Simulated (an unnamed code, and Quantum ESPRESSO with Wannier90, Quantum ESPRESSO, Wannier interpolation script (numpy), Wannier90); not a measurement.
## Do two codes agree on the Hall response of ZrTi?

Aim: run one cell of ZrTi through two programs and see how far the Hall conductivities agree.

Program: unnamed code, and Quantum ESPRESSO with Wannier90. Level of theory: PBE, plane waves, spinors with spin–orbit coupling; Wannier interpolation. Results are calculated unless marked as measured.

### Step 1. Set-up

Symmetry: P-6m2, No. 187, hexagonal system. The conventional cell has a = 3.109 Å, b = 3.109 Å, c = 4.920 Å, α = 90.00°, β = 90.00°, γ = 120.00°. Nearest to Zr lie 6 Ti at 3.05 Å and 6 Zr at 3.11 Å. Ti has 6 Zr at 3.05 Å and 6 Ti at 3.11 Å nearest. Farther neighbours are not listed.

The cell is taken from the Materials Project. The cell comes from a database of computed structures and need not be a phase that has been made.

### Step 2. Self-consistent run, the unnamed code

A spin Hall current needs spin–orbit coupling here, so the states are spinors from the start. The run fixes the density and the energy scale for the windows of the Wannier step. A path through the zone is solved too, as a test for the model.

input.yaml

```yaml
crystal:
  lattice:
    - [3.1089941869, 0.0, 0.0]
    - [-1.5544970934, 2.6924679461, 0.0]
    - [0.0, 0.0, 4.920467]
  atoms:
    - { symbol: Zr, position: [0.0, 0.0, 0.0] }
    - { symbol: Ti, position: [0.33333333, 0.66666667, 0.5] }
kpoints:
  mp_grid: { grid: [8, 8, 4] }
  band_path:
    path:
      - [0.0, 0.0, 0.0]
      - [0.5, 0.0, 0.0]
      - [0.3333333333, 0.3333333333, 0.0]
      - [0.0, 0.0, 0.0]
      - [0.0, 0.0, 0.5]
      - [0.5, 0.0, 0.5]
    npoints: 15
scf:
  occupations: { method: fermi_dirac, width: 0.05 }
  n_extra_bands: 30
  max_iter: 120
  lower_state_search: "off"
hamiltonian:
  xc: pbe
  pseudopotentials: { kind: paw_fr, paw: { folder: soft_1 } }
magnetization:
  noncollinear: true
  spin_orbit: true
output:
  write_bands: true
  eigenvalues: true
checkpoint:
  write: ck
```

Run with:

```sh
$ dft run input.yaml --threads 4 --pin off --max-ram 9216MiB --backend cpu --events-out ev --progress --plain --runs-dir out
```

Numbers of over 12 decimals in the logs are rounded to 6 here.

The program printed:

```text
scf.n_extra_bands = 30 over 24 filled bands (N_el = 24.0): the run solves 54 bands
Engine: dft, aarch64-unknown-linux-gnu
Pseudopotentials: kind: paw_fr
Pseudopotential: Zr, paw, valence charge 12, recommended cutoff 420 eV (normal), soft_1/Zr.paw
Pseudopotential: Ti, paw, valence charge 12, recommended cutoff 420 eV (normal), soft_1/Ti.paw
Functional definition: PBE
  parameter kappa = 0.804
[...]
k-point 0: bands = [... 20 lower, 14.1524, 14.1524, 14.1979, 14.1979, 14.3419, 14.3419, 14.4763, 14.4763, ... 26 higher]
  k-point 1: bands = [... 20 lower, 13.7562, 13.7562, 14.0196, 14.0239, 14.0481, 14.0481, 14.0786, 14.0786, ... 26 higher]
  k-point 2: bands = [... 20 lower, 13.4818, 13.4818, 13.5471, 13.5471, 14.0533, 14.0533, 14.0814, 14.0814, ... 26 higher]
  k-point 29: bands = [... 20 lower, 12.5202, 12.5322, 12.8626, 12.8815, 13.2284, 13.2356, 13.4429, 13.4791, ... 26 higher]
[key lines of the parts left out:]
SCF converged after 10 iterations
Magnetization: |M| = 0.0000 μB,  M = (+0.0000, +0.0000, +0.0000) μB
Free energy (F): -6684.321832 eV
Fermi energy:    13.480954 eV
```

The job ended after 11 s (4 threads of Arm Neoverse V1, shared host; peak memory 0.58 GiB; 42 s of CPU time).

This step gave:

| Quantity | Value |
| --- | --- |
| Fermi energy | 13.48 eV |

The run, held to time reversal, converged; its Fermi energy lies at 13.48 eV on this program's zero.

### Step 3. The Wannier set

Hall sums need up to millions of k-points, far too many to solve directly. Wannier functions carry the Hamiltonian from a coarse mesh to any point. States in the frozen window are kept exactly on the mesh, and the wide outer window gives the s and p orbitals states to project on.

Trial orbitals: Zr 5s, Zr 5p, Zr 4d, Ti 4s, Ti 4p and Ti 3d (36 spinor functions). The windows are counted from the Fermi energy of the run before: outer to 33.1 eV above it, frozen to 3.0 eV.

input.yaml, the sections that differ from step 2:

```yaml
kpoints:
  mp_grid: { grid: [8, 8, 4] }
checkpoint:
  read: ck
output:
  wannier:
    kmesh: [5, 5, 3]
    projections:
      - { species: Zr, l: s, shell: 5 }
      - { species: Zr, l: p, shell: 5 }
      - { species: Zr, l: d, shell: 4 }
      - { species: Ti, l: s, shell: 4 }
      - { species: Ti, l: p, shell: 4 }
      - { species: Ti, l: d, shell: 3 }
    seedname: w
    disentanglement: { window: [7.48, 46.59], frozen_window: [7.48, 16.48] }
# crystal, scf, hamiltonian, magnetization: as in step 2
```

The program printed:

```text
Zr: the file doesn't list 5p, so it is added from the neutral free atom; the dataset's partial waves leave at most 6.4e-4 of an orbital's norm unspanned inside its sphere
Ti: the file doesn't list 4p, so it is added from the neutral free atom; the dataset's partial waves leave at most 1.9e-2 of an orbital's norm unspanned inside its sphere
[...]
Crystal: 2 atoms, lattice volume = 41.189 Å³
[...]
k-point 0: bands = [... 20 lower, 14.1524, 14.1524, 14.1979, 14.1979, 14.3419, 14.3419, 14.4763, 14.4763, ... 26 higher]
  k-point 1: bands = [... 20 lower, 13.7562, 13.7562, 14.0196, 14.0239, 14.0481, 14.0481, 14.0786, 14.0786, ... 26 higher]
  k-point 2: bands = [... 20 lower, 13.4818, 13.4818, 13.5471, 13.5471, 14.0533, 14.0533, 14.0814, 14.0814, ... 26 higher]
  k-point 29: bands = [... 20 lower, 12.5202, 12.5322, 12.8626, 12.8815, 13.2284, 13.2356, 13.4429, 13.4791, ... 26 higher]
[key lines of the parts left out:]
SCF converged after 3 iterations
Magnetization: |M| = 0.0000 μB,  M = (+0.0000, +0.0000, +0.0000) μB
Free energy (F): -6684.321832 eV
Fermi energy:    13.480954 eV
```

Elapsed: 13 s, on 4 threads; peak memory 0.61 GiB.

The run wrote the overlaps, projections and energies for the next step.

### Step 4. Sums over the zone

The spin Berry curvature peaks sharply where spin–orbit coupling splits states near the Fermi energy, so the sum is repeated on finer meshes, and a temperature smooths the occupation step.

A script picks the subspace from the projections, lowers the spread by a short descent, and takes spin and orbital operators from the orthonormalised projections. Pairs of states closer than 0.02 eV are damped in the spin and orbital sums (the key broadening serves the optics alone). Meshes are rounded to multiples of the Wannier mesh, and the results are averaged over the point group, which imposes its zeros and equalities. The tops of the windows are set anew from the energies on the Wannier mesh. The key l_leaves_out drops the listed p shells from the orbital operator. 

berry.in

```
seed = w
model = projections
fermi_energy = 13.48095
temperature = 300
threads = 4
electrons = 8
meshes = 30 30 18  60 60 36  90 90 54
reduce_mesh = true
outer_window = 7.48 46.11
frozen_window = 7.48 16.48
subspace_iterations = 15
spread_steps = 150
start = atomic
l_leaves_out = 2 5  # p shells of the metals
broadening = 0.1
plane = -0.5 -0.5 -0.0  1 0 0  0 1 0
plane_points = 61
node_window = 0.2
node_mesh = 14
bands_file = bands.tsv
path = 0 0 0  0.5 0 0  0.33333333 0.33333333 0  0 0 0  0 0 0.5  0.5 0 0.5
check_window = 1.5
```

Run with:

```sh
$ python berry.py berry.in
```

The program printed:

```text
Wannier interpolation of Berry-phase quantities

 bands 84, functions 36, k-points 75 (5 5 3), neighbours 8
 states in the outer window: 64 to 67; frozen: 14 to 20
 subspace: Omega_I = 36.8167 A^2 after 15 iterations; least singular value of the projections 5.74e-02; spread descent 150 steps; share on the trial orbitals 0.9896
 total spread 47.6425 A^2
   n      centre (A)                     spread (A^2)
   1    0.4968    0.4035    0.5303     1.5499
   2    0.5045    0.4011    0.5340     1.5541
   3    0.4497    0.4659   -0.5503     1.5610
   4    0.4909    0.4274   -0.5403     1.5468
   5   -0.5728    0.3306    0.5258     1.5446
   6   -0.5806    0.3355    0.5182     1.5533
[...]
sums are averaged over 24 operations of the point group (12 with time reversal)
 Fermi level of the model for 8 electrons at 300 K: 13.4542 eV (-27 meV from the typed one)

 bands on the path within 1.5 eV of the Fermi level: miss against the run's own, r.m.s. 21.1 meV, largest 158 meV (1584 levels)
 model ready after 26 s

 anomalous Hall conductivity at the Fermi level (S/cm)
   mesh            T = 0: yz          zx          xy    |  T: yz          zx          xy       seconds   points summed
   30   30   18          0.0         0.0         0.0  |         0.0         0.0         0.0      12.8     16200
   60   60   36          0.0         0.0         0.0  |         0.0         0.0         0.0       7.8      9975
   90   90   54          0.0         0.0         0.0  |         0.0         0.0         0.0      20.7     27750
 mesh 30 30 18: spin Hall z:xy x:yz y:zx    -165.6     -20.3      47.8; orbital    2527.6    5349.7    5049.4; Nernst   0.000   0.000   0.000
 mesh 60 60 36: spin Hall z:xy x:yz y:zx    -177.5       5.8      40.2; orbital    2552.6    5337.5    5023.3; Nernst   0.000   0.000   0.000
 mesh 90 90 54: spin Hall z:xy x:yz y:zx    -177.3       8.7      39.4; orbital    2552.7    5336.4    5023.0; Nernst   0.000   0.000   0.000
 largest part removed by the averaging on the shifted mesh 30 30 18 (noise of model and mesh): ahc 19, shc 13, ohc 242

 at the Fermi level, T = 300 K: states below 8.000, density of states 1.950 /eV a cell
[...]
plasma energies xx yy zz (eV):    3.653    3.653    3.154
[...]
spin Hall conductivity ((hbar/e) S/cm); rows current, columns field
   x         0.0        0.0        0.0
             0.0        0.0        8.7
             0.0      -39.4        0.0
   y         0.0        0.0       -8.7
             0.0        0.0        0.0
            39.4        0.0        0.0
   z         0.0     -177.3        0.0
           177.3        0.0        0.0
             0.0        0.0        0.0
 orbital (atom-centred) Hall conductivity ((hbar/e) S/cm); rows current, columns field
   x         0.0        0.0        0.0
             0.0        0.0     5336.4
             0.0    -5023.0        0.0
   y         0.0        0.0    -5336.4
             0.0        0.0        0.0
          5023.0        0.0        0.0
   z         0.0     2552.7        0.0
         -2552.7        0.0        0.0
             0.0        0.0        0.0
[...]
curvature map on 61 x 61 points: largest |Omega| x y z (A^2)      100.0      123.3       45.7

 touching points of neighbouring bands within 0.2 eV: 40 found (10 s; the search isn't exhaustive)
    k (fractional)              lower band  E-EF (eV)  Chern number
  -0.1338   0.1459   0.0186        7       0.123 line or unresolved
   0.2997   0.1440  -0.4972        9       0.043 line or unresolved
   0.0022  -0.1269  -0.3515        7       0.182 line or unresolved
   0.0033   0.0728   0.2698        5      -0.050 line or unresolved
   0.4362   0.4306  -0.2793        9       0.129 line or unresolved
   0.0000   0.0000  -0.3333        5       0.078 line or unresolved
  -0.0510  -0.0136   0.3048        5      -0.030 line or unresolved
  -0.1195  -0.0683   0.1038        7      -0.084 line or unresolved
   0.0054  -0.1313   0.3521        7       0.169 line or unresolved
   0.3182   0.2171  -0.4970       11       0.161 line or unresolved
   0.1423  -0.1510  -0.3890        7       0.011 line or unresolved
   0.1531   0.1616  -0.4854        9       0.145 line or unresolved
   0.1397  -0.0105  -0.0125        7       0.176 line or unresolved
   0.0126   0.1332   0.3568        7       0.117 line or unresolved
  -0.1364   0.1223  -0.4691        7      -0.143 line or unresolved
   0.4502  -0.2663  -0.4461        9      -0.123 line or unresolved
  -0.3112  -0.4693  -0.4999       11       0.157 line or unresolved
  -0.0039   0.1386  -0.3582        7       0.125 line or unresolved
  -0.2032   0.1055  -0.1333        7      -0.153 line or unresolved
   0.0335   0.0118  -0.3202        5       0.024 line or unresolved
   0.1440  -0.2974  -0.4778        9       0.167 line or unresolved
  -0.0649  -0.0971  -0.4065        7      -0.022 line or unresolved
   0.0578   0.1283   0.0133        6      -0.100 line or unresolved
   0.4510   0.2208   0.4996       11       0.124 line or unresolved
  -0.1515   0.3220   0.4850        9       0.130 line or unresolved
   0.2445   0.2648   0.4959       11       0.105 line or unresolved
   0.2577   0.4597   0.4830       11       0.064 line or unresolved
  -0.3370  -0.3459   0.2494       11       0.104 line or unresolved
  -0.3191  -0.3359  -0.2835       10       0.053 line or unresolved
  -0.3242  -0.3414  -0.2255       11       0.147 line or unresolved
  -0.4209  -0.2162  -0.4979       11       0.128 line or unresolved
   0.3682   0.3125   0.2442       11       0.130 line or unresolved
   0.3562   0.3185  -0.2327       11       0.132 line or unresolved
   0.2553   0.4906  -0.3780       11       0.194 line or unresolved
  -0.4017  -0.3819  -0.4994       11       0.121 line or unresolved
  -0.2633  -0.4756   0.3560       11       0.197 line or unresolved
  -0.3421  -0.3388   0.2729       10       0.062 line or unresolved
  -0.1246  -0.0617   0.0196        6      -0.100 line or unresolved
   0.3475   0.3128   0.2821       10       0.059 line or unresolved
   0.3089   0.3459   0.2864       10       0.056 line or unresolved

 done after 83 s
```

Run time: 84 s. Hardware: 4 threads; peak memory 0.42 GiB; 3.6 min of CPU time.

Counting electrons on the dense mesh moves the Fermi energy by -27 meV from the typed one; the mesh and smearing of the self-consistent run and the miss of the model all enter. All sums of the script use the moved value.

The model follows the run's bands within 1.5 eV of the Fermi energy to 21 meV r.m.s. and 158 meV at worst, inside the 50 and 400 meV that were set as limits.

On the meshes from coarse to fine the spin Hall component z:xy at 300 K reads -166, -178 and -177 (hbar/e) S/cm. The last step changes it by under 1 %, so at the Fermi energy the sum has settled for this model.

T = 300 K, mesh [90, 90, 54]. Spin Hall conductivity against shift of the Fermi energy, zero at the neutral filling; values in (hbar/e) S/cm:

```tsv
shift of the Fermi energy (eV)	z:xy	x:yz	y:zx
-1.50	118	159	81.8
-1.40	146	143	59.7
-1.30	53	140	49.2
-1.20	-103	75.5	-3.6
-1.10	-97.2	96.1	37.1
-1.00	-31.5	90.9	114
-0.90	12.1	83.9	185
-0.80	-27.4	46.6	232
-0.65	-103	-42.3	125
-0.55	-156	-46.9	78.4
-0.45	-177	-14.6	102
-0.35	-144	79.5	110
-0.25	-192	-26.1	-0.1
-0.15	-176	-13.3	36.1
-0.05	-152	7.2	52.1
0.00	-177	8.7	39.4
0.05	-194	10.1	-21.8
0.15	-60.6	-134	-121
0.25	-47.1	-355	-31.6
0.35	-57	-465	4.9
0.45	-133	-494	-38.3
0.55	-378	-529	-130
0.65	-567	-776	-413
0.80	-322	-830	-488
0.90	-189	-420	-110
1.00	-61.3	-221	-5.2
1.10	31.3	-226	-81
1.20	19.6	-308	-86.6
1.30	45.5	-301	-15.5
1.40	80	-324	-66.6
1.50	67	-134	74.9
```

### Step 5. SCF on spinors, Quantum ESPRESSO

The second program starts from the same cell.

scf.in

```
&control
  calculation = 'scf', prefix = 'w', outdir = './tmp', pseudo_dir = './pseudo'
/
&system
  ibrav = 0, nat = 2, ntyp = 2
  ecutwfc = 71
  occupations = 'smearing', smearing = 'fd', degauss = 0.003675
  nbnd = 55
  noncolin = .true., lspinorb = .true.
/
&electrons
  conv_thr = 1e-09, mixing_beta = 0.4, mixing_mode = 'plain', electron_maxstep = 100
/
CELL_PARAMETERS angstrom
 3.10899419 0.00000000 0.00000000
 -1.55449709 2.69246795 0.00000000
 0.00000000 0.00000000 4.92046700
ATOMIC_SPECIES
 Zr 1.0 Zr.upf
 Ti 1.0 Ti.upf
ATOMIC_POSITIONS crystal
 Zr 0.00000000 0.00000000 0.00000000
 Ti 0.33333333 0.66666667 0.50000000
K_POINTS automatic
 8 8 4 0 0 0
```

Run with:

```sh
$ OMP_NUM_THREADS=1 mpirun -n 4 pw.x -nk 4 -in scf.in > scf.out
```

The program printed:

```text
[excerpt: banner, timings and solver notes left out]
Program PWSCF v.7.5 starts
     bravais-lattice index     =            0
     lattice parameter (alat)  =       5.8751  a.u.
     unit-cell volume          =     277.9543 (a.u.)^3
     number of atoms/cell      =            2
     number of atomic types    =            2
     number of electrons       =        24.00
     number of Kohn-Sham states=           55
[...]
Called by electrons:
     Called by c_bands:
     Called by *egterg:
     Called by h_psi:
     General routines
     Parallel routines
=------------------------------------------------------------------------------=
   JOB DONE.
=------------------------------------------------------------------------------=
=------------------------------------------------------------------------------=
   JOB DONE.
=------------------------------------------------------------------------------=
[key lines of the parts left out:]
!    total energy              =    -219.92848539 Ry
the Fermi energy is    13.6156 ev
convergence has been achieved in  10 iterations
```

Read from the output:

| Item | Value |
| --- | --- |
| Fermi energy | 13.62 eV |

The run, held to time reversal, converged; its Fermi energy lies at 13.62 eV on this program's zero.

### Step 6. States on the Wannier mesh

This interface needs every point of a uniform mesh, without symmetry, and many empty states for the outer window.

nscf.in

```
&control
  calculation = 'nscf', prefix = 'w', outdir = './tmp', pseudo_dir = './pseudo', verbosity = 'low'
/
&system
  ibrav = 0, nat = 2, ntyp = 2
  ecutwfc = 71
  occupations = 'smearing', smearing = 'fd', degauss = 0.003675
  nbnd = 90
  noncolin = .true., lspinorb = .true.
  nosym = .true., noinv = .true.
/
&electrons
  conv_thr = 1e-09, mixing_beta = 0.4, mixing_mode = 'plain', electron_maxstep = 100, diago_full_acc = .true.
/
CELL_PARAMETERS angstrom
 3.10899419 0.00000000 0.00000000
 -1.55449709 2.69246795 0.00000000
 0.00000000 0.00000000 4.92046700
ATOMIC_SPECIES
 Zr 1.0 Zr.upf
 Ti 1.0 Ti.upf
ATOMIC_POSITIONS crystal
 Zr 0.00000000 0.00000000 0.00000000
 Ti 0.33333333 0.66666667 0.50000000
K_POINTS crystal
75
 0.0000000000 0.0000000000 0.0000000000 0.01333333
 0.0000000000 0.0000000000 0.3333333333 0.01333333
 0.0000000000 0.0000000000 0.6666666667 0.01333333
 ... (the rest of the uniform mesh)
```

Run with:

```sh
$ OMP_NUM_THREADS=1 mpirun -n 4 pw.x -nk 4 -in nscf.in > nscf.out
```

The program printed:

```text
[excerpt: banner, timings and solver notes left out]
[banner, memory and clock lines left out]
     bravais-lattice index     =            0
     lattice parameter (alat)  =       5.8751  a.u.
     unit-cell volume          =     277.9543 (a.u.)^3
     number of atoms/cell      =            2
     number of atomic types    =            2
     number of electrons       =        24.00
     number of Kohn-Sham states=           90
     kinetic-energy cutoff     =      71.0000  Ry
     charge density cutoff     =     284.0000  Ry
[...]
33.5942  33.6348  34.2991  34.3387  35.6171  35.6674  37.2395  37.2827
    38.6805  38.7533  38.9647  39.0035  40.5238  40.5276  41.0998  41.1106
    42.4770  42.4987  44.0366  44.0443  44.8418  44.8701  45.4117  45.4276
    45.8185  45.8260  47.8453  47.8586  49.2941  49.3309  50.5831  50.5848
    50.9170  50.9828
     the Fermi energy is    13.5078 ev
     (compare with:    13.6156 eV, computed in scf)
     XML data file, pseudopotentials, collected wavefunctions
```

### Step 7. Overlaps, projections and spin matrices

Overlaps between neighbouring points give spreads and the position operator; the spin matrices serve the spin current.

pw2wan.in

```
&inputpp
  outdir = './tmp', prefix = 'w', seedname = 'w'
  write_mmn = .true., write_amn = .true., write_spn = .true., spn_formatted = .true.
/
```

Run with:

```sh
$ OMP_NUM_THREADS=1 mpirun -n 4 pw2wannier90.x -in pw2wan.in > pw2wannier90.out
```

The program printed:

```text
[excerpt: banner, timings and solver notes left out]
[banner, memory and clock lines left out]
     Reading nscf_save data
     ./tmp/w.save/
     IMPORTANT: XC functional enforced from input :
     Exchange-correlation= PBE
                           (   1   4   3   4   0   0   0)
     Any further DFT definition will be discarded
     Please, verify this is what you really want
     Reading collected, re-writing distributed wavefunctions
      Spin CASE ( non-collinear )
  Wannier mode is: standalone
  -----------------
  *** Reading nnkp
  -----------------
[...]
0.000000    0.000000    0.000000  1  1  1    1.000000
[... cut ...]
  *** Compute  A projections
  Number of local k points =       75
  AMN calculated
  ---------------
  *** Compute  M
  ---------------
  Number of local k points =       75
  MMN calculated
  ------------------
  *** Compute  Spin
  ------------------
  Number of local k points =       75
  SPIN calculated
  *** Orbital terms are not computed
  *** SHC terms are not computed
  ----------------
  *** Write bands
  ----------------
  *** Plot info is not printed
  *** Parity info is not printed
  ------------
  *** Stop pp
  ------------
     Internal routines:
     Internal routines:
```

(Continued in part 2 of 2.)

[Logs and program files are shortened in this print: banners, set-up blocks, solver, clock and traceback lines can be left out without a mark of their own.]

[Logs are printed without paths, hosts, clocks, repeated set-up lines and the standing remarks that a program may print on its own settings, such as how far it seeks lower states.]

[Hosts, paths, dates, database ids (printed as entryN), source tags and the programs' standing remarks are cut or masked in the printed files.]

[Where a cell is said to come from a database of computed structures, the database is the Materials Project.]

[Lattice constants of own cells that a recipe calls measured were typed without a cited source.]
